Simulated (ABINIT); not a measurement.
# Be2C (Fm-3m): G0W0 in ABINIT against the wavefunction cutoff in GW, part 2 of 2

Aim: move the wavefunction cutoff in GW of a G0W0 run on Be2C (Fm-3m) over a wide range.

ABINIT 10.8.3; PBE and many-body steps on it, plane waves. Known limits of the many-body steps: not at the basis limit; coarse k mesh.

So far. Step 2 (Screening, 4×4×4 mesh, 21 bands, screening to 130.6 eV): Local fields lower ε∞ by 9 %. On a Γ-centred mesh this coarse the value itself is usually too large, while a short band sum pulls it down. Step 5 (19 Ha): The gap on the mesh goes from 1.17 eV to 1.60 eV, a correction of +0.42 eV.

The database entry behind the starting cell differs from later determinations by our own check (0.1 to 0.3 % short, probably kX units), so it need not match the best structure at ambient conditions.

## 6. Screening, 4×4×4 mesh, 21 bands, screening to 130.6 eV

This step: RPA screening on PBE, plane waves, norm-conserving pseudopotentials.

The input, run.abi:

```
acell 3*1.0 Angstrom
rprim 
  -0.000000000000 2.165000000000 2.165000000000
  2.165000000000 0.000000000000 2.165000000000
  2.165000000000 2.165000000000 -0.000000000000
ntypat 2
znucl 4 6
natom 3
typat 1 1 2
xred 
  0.250000000000 0.250000000000 0.250000000000
  0.750000000000 0.750000000000 0.750000000000
  0.000000000000 0.000000000000 0.000000000000
pp_dirpath "pseudos"
pseudos "Be.upf, C.upf"
ecut 38
ngkpt 4 4 4
nshiftk 1
shiftk 0 0 0
kptopt 1
chksymbreak 0
istwfk *1
occopt 1
irdwfk 1
optdriver 3
nband 21
ecuteps 4.8
inclvkb 2
awtr 1
symchi 1
ecutwfn 28.5
indata_prefix "in"
outdata_prefix "out"
tmpdata_prefix "tmp"
```

Launch:

```
OMP_NUM_THREADS=1 mpirun -n 4 abinit run.abi > log
```

Log:

```text
.Version 10.8.3 of ABINIT. v10.8.2 released Aug 2026.

 Symmetries : space group Fm -3 m (#225); Bravais cF (face-center cubic)
[... echo of the input left out ...]
== DATASET  1 ==================================================================
-   mpi_nproc: 4, omp_nthreads: 1 (-1 if OMP is not activated)

--- !DatasetInfo
iteration_state: {dtset: 1, }
dimensions: {natom: 3, nkpt: 8, mband: 21, nsppol: 1, nspinor: 1, nspden: 1, mpw: 1003, }
cutoff_energies: {ecut:  28.5, pawecutdg:  -1.0, }
[...]
--------------------------------------------------------------------------------
[... chi0 elements left out ...]
 For q-point:  0.000010 0.000020 0.000030
  dielectric constant =   8.2363
  dielectric constant without local fields =   9.0067

  Average fulfillment of the sum rule on Im[epsilon] for q-point    1 :     33.24  [%]
[... wings left out ...]
  q-point number  2        q = ( 0.250000, 0.000000, 0.000000) [r.l.u.]
--------------------------------------------------------------------------------
[... chi0 elements left out ...]
  Average fulfillment of the sum rule on Im[epsilon] for q-point    2 :     61.77  [%]

 [... 6 further q-points ...]
```

Wall time 1.7 s (4 MPI ranks of Arm Neoverse V2, shared host); peak memory 0.08 GiB.

This step gave:

```yaml
eps_infinity_with_local_fields_on_this_mesh_along_the_program_s_q_direction: 8.236
the_same_without_local_fields: 9.007
plasma_frequency: 28.55 eV
plane_waves_in_the_screening_matrix: 65
```

## 7. 28.5 Ha

This step: G0W0 on PBE, plane waves, norm-conserving pseudopotentials.

run.abi, as its differences from that of step 6:

```diff
@@ -24,8 +24,17 @@
 irdwfk 1
-optdriver 3
+optdriver 4
 nband 21
+gwcalctyp 0
+ecutsigx 28.5
+symsigma 1
+nkptgw 2
+kptgw 
+  0.0000000000 0.0000000000 0.0000000000
+  0.5000000000 0.5000000000 0.0000000000
+bdgw 
+  4 9
+  5 8
 ecuteps 4.8
-inclvkb 2
-awtr 1
-symchi 1
+irdscr 1
+ppmodel 1
 ecutwfn 28.5
```

Log:

```text
.Version 10.8.3 of ABINIT. v10.8.2 released Aug 2026.

 Symmetries : space group Fm -3 m (#225); Bravais cF (face-center cubic)
[... echo of the input left out ...]
== DATASET  1 ==================================================================
-   mpi_nproc: 4, omp_nthreads: 1 (-1 if OMP is not activated)

--- !DatasetInfo
iteration_state: {dtset: 1, }
dimensions: {natom: 3, nkpt: 8, mband: 21, nsppol: 1, nspinor: 1, nspden: 1, mpw: 1003, }
cutoff_energies: {ecut:  28.5, pawecutdg:  -1.0, }
[...]
Band     E0 <VxcDFT>   SigX SigC(E0)      Z dSigC/dE  Sig(E)    E-E0       E
[...]
7   9.189 -11.111  -6.719  -3.476   0.830  -0.205 -10.351   0.761   9.950
        8  13.803 -12.482  -6.838  -4.136   0.824  -0.214 -11.240   1.242  15.045

== END DATASET(S) ==============================================================
================================================================================

 -outvars: echo values of variables after computation  --------
           etotal      0.0000000000E+00
            nband          21
             nkpt           8
          spgroup         225
 [... the other variables as echoed above ...]

 Calculation completed.
```

Run time: 1.6 s. Hardware: 4 MPI ranks; peak memory 0.09 GiB; 6.1 s of CPU time.

Numbers from this step:

```
G0W0 gap on the points computed              : 1.604 eV
starting gap on the mesh                     : 1.174 eV
k of the valence top                         : 0, 0, 0
k of the conduction bottom                   : 0.5, 0.5, 0
least direct G0W0 gap on the computed points : 5.145 eV
```

Against the run before, the gap moves by +0.007 eV.

## 8. Screening, 4×4×4 mesh, 21 bands, screening to 130.6 eV

This step: RPA screening on PBE, plane waves, norm-conserving pseudopotentials.

run.abi, as its differences from that of step 7:

```diff
@@ -24,18 +24,8 @@
 irdwfk 1
-optdriver 4
+optdriver 3
 nband 21
-gwcalctyp 0
-ecutsigx 28.5
-symsigma 1
-nkptgw 2
-kptgw 
-  0.0000000000 0.0000000000 0.0000000000
-  0.5000000000 0.5000000000 0.0000000000
-bdgw 
-  4 9
-  5 8
 ecuteps 4.8
-irdscr 1
-ppmodel 1
-ecutwfn 28.5
+inclvkb 2
+awtr 1
+symchi 1
 indata_prefix "in"
```

Log:

```text
.Version 10.8.3 of ABINIT. v10.8.2 released Aug 2026.

 Symmetries : space group Fm -3 m (#225); Bravais cF (face-center cubic)
[... echo of the input left out ...]
== DATASET  1 ==================================================================
-   mpi_nproc: 4, omp_nthreads: 1 (-1 if OMP is not activated)

--- !DatasetInfo
iteration_state: {dtset: 1, }
dimensions: {natom: 3, nkpt: 8, mband: 21, nsppol: 1, nspinor: 1, nspden: 1, mpw: 1540, }
cutoff_energies: {ecut:  38.0, pawecutdg:  -1.0, }
[...]
--------------------------------------------------------------------------------
[... chi0 elements left out ...]
 For q-point:  0.000010 0.000020 0.000030
  dielectric constant =   8.2358
  dielectric constant without local fields =   9.0061

  Average fulfillment of the sum rule on Im[epsilon] for q-point    1 :     33.25  [%]
[... wings left out ...]
  q-point number  2        q = ( 0.250000, 0.000000, 0.000000) [r.l.u.]
--------------------------------------------------------------------------------
[... chi0 elements left out ...]
  Average fulfillment of the sum rule on Im[epsilon] for q-point    2 :     61.78  [%]

 [... 6 further q-points ...]
```

The job ended after 2.3 s (4 MPI ranks; peak memory 0.09 GiB).

This step gave:

```yaml
eps_infinity_with_local_fields_on_this_mesh_along_the_program_s_q_direction: 8.236
the_same_without_local_fields: 9.006
plasma_frequency: 28.55 eV
plane_waves_in_the_screening_matrix: 65
```

## 9. 38 Ha

This step: G0W0 on PBE, plane waves, norm-conserving pseudopotentials.

run.abi, as its differences from that of step 8:

```diff
@@ -24,8 +24,17 @@
 irdwfk 1
-optdriver 3
+optdriver 4
 nband 21
+gwcalctyp 0
+ecutsigx 38
+symsigma 1
+nkptgw 2
+kptgw 
+  0.0000000000 0.0000000000 0.0000000000
+  0.5000000000 0.5000000000 0.0000000000
+bdgw 
+  4 9
+  5 8
 ecuteps 4.8
-inclvkb 2
-awtr 1
-symchi 1
+irdscr 1
+ppmodel 1
 indata_prefix "in"
```

Log:

```text
.Version 10.8.3 of ABINIT. v10.8.2 released Aug 2026.

 Symmetries : space group Fm -3 m (#225); Bravais cF (face-center cubic)
[... echo of the input left out ...]
== DATASET  1 ==================================================================
-   mpi_nproc: 4, omp_nthreads: 1 (-1 if OMP is not activated)

--- !DatasetInfo
iteration_state: {dtset: 1, }
dimensions: {natom: 3, nkpt: 8, mband: 21, nsppol: 1, nspinor: 1, nspden: 1, mpw: 1540, }
cutoff_energies: {ecut:  38.0, pawecutdg:  -1.0, }
[...]
Band     E0 <VxcDFT>   SigX SigC(E0)      Z dSigC/dE  Sig(E)    E-E0       E
[...]
7   9.189 -11.110  -6.719  -3.476   0.830  -0.205 -10.351   0.759   9.948
        8  13.803 -12.523  -6.887  -4.137   0.824  -0.214 -11.288   1.235  15.037

== END DATASET(S) ==============================================================
================================================================================

 -outvars: echo values of variables after computation  --------
           etotal      0.0000000000E+00
            nband          21
             nkpt           8
          spgroup         225
 [... the other variables as echoed above ...]

 Calculation completed.
```

The job ended after 1.9 s (4 MPI ranks; peak memory 0.12 GiB).

This step gave:

* G0W0 gap on the points computed: 1.606 eV
* starting gap on the mesh: 1.174 eV
* k of the valence top: 0, 0, 0
* k of the conduction bottom: 0.5, 0.5, 0
* least direct G0W0 gap on the computed points: 5.142 eV

Against the run before, the gap moves by +0.002 eV.

## 10. The runs together

Times are wall times on 4 MPI ranks of Arm Neoverse V2, shared host, good to a factor of about two. A run's time includes the screening step that it read.

| run | mesh | bands | screening cutoff (eV) | DFT gap (eV) | gap on the mesh (eV) | direct (eV) | ε∞ used | time |
| --- | --- | --- | --- | --- | --- | --- | --- | --- |
| 11.4 Ha | 4×4×4 | 21 | 130.6 | 1.174 | 1.574 | 5.174 | 8.28 | 3 s |
| 19 Ha | 4×4×4 | 21 | 130.6 | 1.174 | 1.597 | 5.156 | 8.25 | 3.3 s |
| 28.5 Ha | 4×4×4 | 21 | 130.6 | 1.174 | 1.604 | 5.145 | 8.24 | 3.3 s |
| 38 Ha | 4×4×4 | 21 | 130.6 | 1.174 | 1.606 | 5.142 | 8.24 | 4.2 s |

## 11. Outcome

| Property | Result |
| --- | --- |
| 11.4 Ha | 1.574 eV |
| 19 Ha | 1.597 eV |
| 28.5 Ha | 1.604 eV |
| 38 Ha | 1.606 eV |
| known limits | not at the basis limit; coarse k mesh |

The setting moved: wavefunction cutoff in GW. From 11.4 Ha to 38 Ha the gap moves by +0.03 eV. It holds to 0.03 eV from 19 Ha on. Bands and screening cutoff are coupled, so a series along one setting does not show full convergence. The exchange cutoff follows the wavefunction cutoff here. Bands and cutoff are finite, so the gap is not at the basis limit. The miss can reach some tenths of an eV and take either sign; the mesh is an error of its own. In the G0W0 runs levels were corrected at 2 k points alone, so a gap called «on the mesh» is the least over those, and an edge elsewhere would be missed. The 4×4×4 mesh is coarse for this cell, which bears on the long-range parts of exchange and screening.

[Paths, hosts, dates, memory and timing lines, banners, echoed tables and standing remarks are left out of the program output.]

[Logs are printed without paths, hosts, clocks, repeated set-up lines and the standing remarks that a program may print on its own settings, such as how far it seeks lower states.]

[Runs of the session that timed out or met a known fault of the program may be left out.]

[Hosts, paths, dates, database ids (printed as entryN), source tags and the programs' standing remarks are cut or masked in the printed files.]

[G0W0 gaps are taken among the corrected bands and points alone; a level outside them can change the order at an edge.]

[Where the unnamed code stands beside ABINIT at settings called matched, ABINIT's density can come from a denser mesh and the files from another edition; pairs whose starting gaps differed by over 0.03 eV were left out, so agreement reads better than it is.]
